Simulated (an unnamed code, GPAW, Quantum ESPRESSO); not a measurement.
# Simulated XPS, UPS and emission spectra of NaScSe2, part 7 of 9

Wanted: projected DOS of NaScSe2, weighted into photoemission and X-ray emission spectra, at several levels of theory.

unnamed code, Quantum ESPRESSO 7.5 and GPAW 26.7.0; DFT, PBE, plane-wave PAW, default files, scalar-relativistic (the session's first sound run).

So far. Step 6 (Quantum ESPRESSO: self-consistent run): At this level the gap is 1.26 eV on the k-mesh of the self-consistent run, which can miss the band edges. Step 9 (Quantum ESPRESSO: bands): On this path the gap is indirect, 1.26 eV, with the valence top at Γ and the conduction bottom at F. The least direct gap is 1.93 eV.

## 10. GPAW, plane waves

This step: DFT, PBE, PAW datasets of GPAW, plane waves, scalar-relativistic (GPAW 26.7.0).

GPAW, with its own PAW datasets and plane waves, is a further check on the main run's cell.

Input file run.py:

```python
import json
import numpy as np
from ase import Atoms
from ase.parallel import paropen
from gpaw import GPAW, PW, FermiDirac, Mixer, MixerDif, setup_paths

atoms = Atoms(['Se', 'Se', 'Sc', 'Na'],
              cell=[[1.95955, 1.131347, 6.90267], [-1.95955, 1.131347, 6.90267], [0.0, -2.262693, 6.90267]],
              scaled_positions=[[0.76042, 0.76042, 0.76042], [0.23958, 0.23958, 0.23958], [0.5, 0.5, 0.5], [0.0, 0.0, 0.0]],
              pbc=(True, True, True))
params = dict(mode=PW(420),
              xc='PBE',
              kpts={'size': (8, 8, 8), 'gamma': True},
              occupations=FermiDirac(0.02),
              nbands=-12,
              maxiter=200,
              txt='gs.txt')
atoms.calc = calc = GPAW(**params)
atoms.get_potential_energy()
ef = calc.get_fermi_level()
nk, ns = len(calc.get_ibz_k_points()), calc.get_number_of_spins()
out = dict(free=atoms.get_potential_energy(force_consistent=True), ef=ef, nel=calc.get_number_of_electrons(), cell=atoms.cell[:], frac=atoms.get_scaled_positions(wrap=False),
           eig=[[calc.get_eigenvalues(k, s) for k in range(nk)] for s in range(ns)], forces=atoms.get_forces(apply_constraint=False))
dense = calc.fixed_density(kpts={'size': (12, 12, 12), 'gamma': True}, txt='dos.txt')
out['eig_dense'] = [[dense.get_eigenvalues(k, s) for k in range(len(dense.get_ibz_k_points()))] for s in range(ns)]
dos = dense.dos(shift_fermi_level=False)
e = ef + np.arange(-28, 12, 0.05)
out['e'], out['dos'] = e - ef, dos.raw_dos(e, width=0.1)
kpts = [[0.0, 0.0, 0.0], [0.041667, 0.041667, 0.041667], [0.083333, 0.083333, 0.083333], [0.125, 0.125, 0.125], ..., [0.0, 0.0, 0.0]]  # list cut here
bands = calc.fixed_density(kpts=kpts, symmetry='off', txt='bands.txt', convergence={'bands': -3})
out['band_e'] = [[bands.get_eigenvalues(k, s) for k in range(len(kpts))] for s in range(ns)]
with paropen('out.json', 'w') as f:
    json.dump(out, f, default=lambda a: a.tolist())
```

Launch:

```console
> OMP_NUM_THREADS=1 mpirun -n 2 gpaw python run.py > run.log
```

What it wrote:

```text
__  _  _
 | _ |_)|_||  |
 |__||  | ||/\| - 26.7.0

units:  Angstrom and eV
cores:  2
OpenMP: True

Versions:

Paths:

Git-hashes:

OMP_NUM_THREADS: 1

Environment variables:
  GPAW_CPUPY:          False
  GPAW_DEBUG:          False
  GPAW_MPI_BACKEND:    cgpaw
  GPAW_MPI_OPTIONS:    None
  GPAW_NO_C_EXTENSION: False
  GPAW_NO_GPU_MPI:     False
  GPAW_TRACE:          False
  GPAW_USE_GPUS:       False

Input parameters:
  mode=PW(ecut=420.0),
  kpts=MonkhorstPack(size=(8, 8, 8), gamma=True),
  maxiter=200,
  nbands=-12,
  occupations=Occupations(name='fermi-dirac', width=0.02, fixmagmom=False),
  xc=XC(name='PBE')

Diagonalizing LCAO Hamiltonian
Converting LCAO to pw mode

       Se

       Sc

       Se

       Na

Atoms  # Å, Bohr magnetons
|   | symbol |         x |        y |         z |    initial magnetic moments |
|---|--------|-----------|----------|-----------|-----------------------------|
| 0 |     Se | -0.000000 | 0.000001 | 15.746785 | ( 0.0000,  0.0000,  0.0000) |
| 1 |     Se | -0.000000 | 0.000000 |  4.961225 | ( 0.0000,  0.0000,  0.0000) |
| 2 |     Sc |  0.000000 | 0.000001 | 10.354005 | ( 0.0000,  0.0000,  0.0000) |
| 3 |     Na |  0.000000 | 0.000000 |  0.000000 | ( 0.0000,  0.0000,  0.0000) |

Unit cell  # Å
| periodic |         x |         y |        z |  lengths |    angles |
|----------|-----------|-----------|----------|----------|-----------|
|      yes |  1.959550 |  1.131347 | 6.902670 | 7.264065 | 31.299904 |
|      yes | -1.959550 |  1.131347 | 6.902670 | 7.264065 | 31.299904 |
|      yes |  0.000000 | -2.262693 | 6.902670 | 7.264064 | 31.299905 |

Number of symmetries: 4
Symmetry operations  # r_c * U_cc + t_c -> r_c
|   | kind |            matrix            |
|---|------|------------------------------|
| 0 |  E   |  1, 0, 0,  0, 1, 0,  0, 0, 1 |
| 1 |  σ   |  0, 1, 0,  1, 0, 0,  0, 0, 1 |
| 2 |  C2  |  0,-1, 0, -1, 0, 0,  0, 0,-1 |
| 3 |  i   | -1, 0, 0,  0,-1, 0,  0, 0,-1 |

BZ-sampling:
  Number of BZ points: 512
  Number of IBZ points: 150

  Monkhorst-Pack size: [8, 8, 8]
  Monkhorst-Pack shift: [0.0625, 0.0625, 0.0625]

K-points  # in reciprocal-cell coordinates
|     |                                coordinates |     weight |
|-----|--------------------------------------------|------------|
|   0 | (  0.00000000,   0.00000000,   0.00000000) | 0.00195312 |
|   1 | (  0.00000000,   0.00000000,   0.12500000) | 0.00390625 |
|   2 | (  0.00000000,   0.00000000,   0.25000000) | 0.00390625 |
|   3 | (  0.00000000,   0.00000000,   0.37500000) | 0.00390625 |
|   4 | (  0.00000000,   0.00000000,   0.50000000) | 0.00195312 |
|   5 | (  0.12500000,  -0.12500000,   0.00000000) | 0.00390625 |
|   6 | (  0.12500000,  -0.12500000,   0.12500000) | 0.00781250 |
|   7 | (  0.12500000,  -0.12500000,   0.25000000) | 0.00781250 |
|   8 | (  0.12500000,  -0.12500000,   0.37500000) | 0.00781250 |
|   9 | (  0.12500000,  -0.12500000,   0.50000000) | 0.00390625 |
| ... |                                            |            |
| 149 | (  0.50000000,   0.50000000,   0.50000000) | 0.00195312 |

Plane wave coefficients: 1848
Cutoff: 420.0 eV

Spin-components: 1 (collinear spins)
Bands:           27
Projectors:      21
Spin-degeneracy: 2
Datatype:        complex128

  Storage: CPU
  Wave functions: 116_575_200 bytes (58_287_600 per core)
  Projectors: 125_210_400 bytes (62_605_200 per core)

Parallelization:
  kpt:    2
  domain: 1
  band:   1

Density:
  Valence electrons: 30.0
  Components: 1
  Grid points: [35 35 35]
  Charge: 0.0  # |e|

Potential:
  Grid points: [35 35 35]

species:
  Se:
    name:    Selenium
    Z:       34.0
    valence: 6
    core:    28
    charge:  0.0  # [|e|]
    file:    Se.PBE.gz
    compensation charges:
      type: gauss
      rc: 0.27  # [Å]
      lmax: 2
    cutoffs:
      filter: 1.77  # [Å]
      core: 2.67  # [Å]
    projectors
    | kind |    occ | energy [eV] | rcut [Å] |
    |------|--------|-------------|----------|
    |   4s |  2.000 |     -17.277 |    0.847 |
    |   4p |  4.000 |      -6.512 |    1.005 |
    |    s |        |       9.935 |    0.847 |
    |    p |        |      20.699 |    1.005 |
    |    d |        |       0.000 |    0.847 |

    Using partial waves for Se as LCAO basis

  Sc:
    name:    Scandium
    Z:       21.0
    valence: 11
    core:    10
    charge:  0.0  # [|e|]
    file:    Sc.PBE.gz
    compensation charges:
      type: gauss
      rc: 0.39  # [Å]
      lmax: 2
    cutoffs:
      filter: 2.14  # [Å]
      core: 1.08  # [Å]
    projectors
    | kind |    occ | energy [eV] | rcut [Å] |
    |------|--------|-------------|----------|
    |   3s |  2.000 |     -55.031 |    1.228 |
    |   4s |  2.000 |      -4.183 |    1.228 |
    |   3p |  6.000 |     -33.625 |    1.281 |
    |   4p |  0.000 |      -1.467 |    1.281 |
    |   3d |  1.000 |      -3.233 |    1.196 |
    |    d |        |      23.979 |    1.196 |

    Using partial waves for Sc as LCAO basis

  Na:
    name:    Sodium
    Z:       11.0
    valence: 7
    core:    4
    charge:  0.0  # [|e|]
    file:    Na.PBE.gz
    compensation charges:
      type: gauss
      rc: 0.37  # [Å]
      lmax: 2
    cutoffs:
      filter: 2.17  # [Å]
      core: 2.59  # [Å]
    projectors
    | kind |    occ | energy [eV] | rcut [Å] |
    |------|--------|-------------|----------|
    |   3s |  1.000 |      -2.744 |    1.201 |
    |   2p |  6.000 |     -28.672 |    1.217 |
    |   3p |  0.000 |      -0.743 |    1.217 |
    |    s |        |      24.468 |    1.201 |
    |    d |        |       0.000 |    1.238 |

    Using partial waves for Na as LCAO basis

Reference energy: -157414.557879  # eV

eigensolver:
  PPCG
  Converge bands: occupied
  niter=2

density mixing:
  MSR1-Mixer
  Pratt-step length: 0.05
  Maximum mixing coefficient: 0.75
  Old densities: 10
  SVD Regularization: 0.005
  Good broyden scale: 1.0
  Trust region scale: 1.0
  Backstep threshold: 4.0
  History deletion threshold: 6.0
  Fourier metric: weight=20.0, sigma=0.015

occupation numbers:
  Fermi-Dirac:
    width: 0.0200  # eV

poisson solver:
  ecut: 3360.0  # eV

xc functional:
  name: PBE with 2 nearest neighbor stencil

convergence criteria:
- Maximum [total energy] change in last 3 cyles: 0.0005 eV / valence electron
- Maximum integral of absolute [dens]ity change: 0.0001 electrons / valence electron
- Maximum integral of absolute [eigenst]ate change: 4e-08 eV^2 / valence electron
maximum number of iterations: 200

SCF iterations
|iter     |      energy | eigst |  dens |
|---------|-------------|-------|-------|
|iter:   1|  -19.750220 | -0.20 |       |
|iter:   2|  -19.630419 | -1.93 | -1.15 |
|iter:   3|  -19.308146 | -1.38 | -1.20 |
|iter:   4|  -19.319502 | -2.26 | -1.69 |
|iter:   5|  -19.327468 | -3.30 | -2.02 |
|iter:   6|  -19.324225c| -3.66 | -2.36 |
|iter:   7|  -19.324274c| -4.95 | -3.10 |
|iter:   8|  -19.324280c| -5.72 | -3.60 |
|iter:   9|  -19.324280c| -7.46c| -4.34c|

Converged in 9 steps
Energy contributions relative to reference atoms: (reference = -157414.557879)

Energy contributions:
  Kinetic:          24.643589
  Coulomb:         -25.129798
  Zero:             -0.026301
  External:          0.000000
  Xc:              -18.811770
  Entropy:          -0.000000
  Spinorbit:         0.000000
  ----------------------------
  Free energy:     -19.324280
  Extrapolated:    -19.324280

dipole moment: (-0.000000, -0.000001, -19.324005)  # |e|*Ang

Fermi level: 5.062
Eigenvalues  # (at kpt = [0.000, 0.000, 0.000])
| band index |      eig [eV] | occ [0-2] |
|------------|---------------|-----------|
|          0 |       -45.316 |     2.000 |
|        ... |               |           |
|          7 |        -8.349 |     2.000 |
|          8 |        -7.481 |     2.000 |
|          9 |         0.198 |     2.000 |
|         10 |         2.511 |     2.000 |
|         11 |         2.511 |     2.000 |
|         12 |         3.807 |     2.000 |
|         13 |         4.246 |     2.000 |
|         14 |         4.246 |     2.000 |
|         15 |         6.185 |     0.000 |
|         16 |         6.185 |     0.000 |
|         17 |         6.406 |     0.000 |
|         18 |         7.714 |     0.000 |
|         19 |         8.208 |     0.000 |
|         20 |         8.208 |     0.000 |
|         21 |         9.056 |     0.000 |
|         22 |        12.401 |     0.000 |
|        ... |               |           |
|         26 |        15.643 |     0.000 |

Gap: 1.274 eV
Transition (v -> c):
  (s=0, k=0, n=14, [0.00, 0.00, 0.00]) -> (s=0, k=120, n=15, [0.50, 0.00, 0.50])
Direct/indirect transitions are different
Direct gap: 1.939 eV
Transition at: (s=0, k=0, n=14, [0.00, 0.00, 0.00])

Forces  # eV/Ang
|       x |        y |        z |
|---------|----------|----------|
| 0.00000 |  0.00001 | -0.05145 |  # Se   0
| 0.00000 | -0.00001 |  0.05145 |  # Se   1
| 0.00000 |  0.00000 |  0.00000 |  # Sc   2
| 0.00000 |  0.00000 |  0.00000 |  # Na   3

  Init:     6.699  # ╸
  Forces:   0.498  #

Max RSS: 783.938  # MiB
```

Hardware: 2 MPI ranks of Arm Neoverse V1, shared host.

This step gave:

```
free energy                  : -19.32 eV
Fermi energy                 : 5.062 eV
gap on the path              : 1.274 eV
least direct gap on the path : 1.939 eV
gap from the DOS mesh        : 1.274 eV
```

Electronic bands along the path, in eV, zero at the valence-band maximum; v1 is the highest filled band, c1 the lowest empty one:

| point | v4 | v3 | v2 | v1 | c1 | c2 | c3 | c4 |
| --- | --- | --- | --- | --- | --- | --- | --- | --- |
| Γ | -1.74 | -0.44 | 0.00 | 0.00 | 1.94 | 1.94 | 2.16 | 3.47 |
| halfway | -1.72 | -1.19 | -0.05 | -0.05 | 1.94 | 1.94 | 2.30 | 4.01 |
| T | -1.70 | -1.70 | -0.10 | -0.10 | 1.95 | 1.95 | 2.32 | 4.06 |
| halfway | -1.97 | -1.75 | -1.29 | -0.88 | 2.07 | 2.10 | 2.93 | 3.30 |
| H2 | -2.87 | -2.19 | -1.70 | -1.57 | 2.24 | 2.61 | 2.77 | 3.60 |
| jump to H0 | -2.87 | -2.19 | -1.70 | -1.57 | 2.24 | 2.61 | 2.77 | 3.60 |
| halfway | -2.43 | -1.95 | -1.79 | -1.73 | 2.09 | 2.76 | 2.79 | 3.40 |
| L | -2.22 | -1.79 | -1.72 | -1.17 | 1.55 | 2.78 | 2.91 | 3.96 |
| halfway | -2.25 | -1.69 | -0.77 | -0.68 | 1.76 | 2.59 | 2.63 | 3.33 |
| Γ | -1.74 | -0.44 | 0.00 | 0.00 | 1.94 | 1.94 | 2.16 | 3.47 |
| halfway | -2.57 | -1.83 | -1.22 | -0.82 | 2.11 | 2.44 | 2.81 | 3.16 |
| S0 | -3.04 | -2.17 | -1.72 | -1.60 | 2.25 | 2.66 | 2.73 | 3.56 |
| jump to S2 | -3.04 | -2.17 | -1.72 | -1.60 | 2.25 | 2.66 | 2.73 | 3.56 |
| halfway | -2.08 | -1.95 | -1.59 | -1.45 | 1.73 | 2.72 | 2.80 | 3.72 |
| F | -1.67 | -1.65 | -1.48 | -1.27 | 1.27 | 2.78 | 2.91 | 4.14 |
| halfway | -2.17 | -1.68 | -0.77 | -0.71 | 1.77 | 2.53 | 2.57 | 3.63 |
| Γ | -1.74 | -0.44 | 0.00 | 0.00 | 1.94 | 1.94 | 2.16 | 3.47 |

The DOS has structure finer than the step of the table below, so its rows give means over 1 eV, whole bins alone (the curve runs from -24.0 to 7.22 eV). Peaks (eV: height): -23.2: 31.3, -11.7: 11.7, -3.2: 6.56, -1.7: 9.41, 2.8: 8.79, 3.9: 5.30.

DOS against E, zero at the valence-band maximum; means over each step:

| E (eV) | DOS (states/eV/cell) |
| --- | --- |
| -23 | 6.00 |
| -22 | 0 |
| -21 | 0 |
| -20 | 0 |
| -19 | 0 |
| -18 | 0 |
| -17 | 0 |
| -16 | 0 |
| -15 | 0 |
| -14 | 0 |
| -13 | 0.0659 |
| -12 | 3.75 |
| -11 | 0.179 |
| -10 | 0 |
| -9 | 0 |
| -8 | 0 |
| -7 | 0 |
| -6 | 0 |
| -5 | 0 |
| -4 | 0.965 |
| -3 | 3.21 |
| -2 | 4.62 |
| -1 | 2.84 |
| 0 | 0.360 |
| 1 | 0.174 |
| 2 | 2.80 |
| 3 | 4.10 |
| 4 | 3.01 |
| 5 | 1.10 |
| 6 | 2.40 |

(Continued in part 8 of 9.)

[Logs are printed without paths, hosts, clocks, repeated set-up lines and the standing remarks that a program may print on its own settings, such as how far it seeks lower states.]

[Hosts, paths, dates, database ids (printed as entryN), source tags and the programs' standing remarks are cut or masked in the printed files.]

[Maps of the electrostatic potential energy from the unnamed code leave out the sawtooth potential of an applied field or a dipole correction, so their vacuum need not be flat; work functions include it.]

[Peak lists hold at most the 14 tallest peaks of each spectrum; further lines can be left out.]
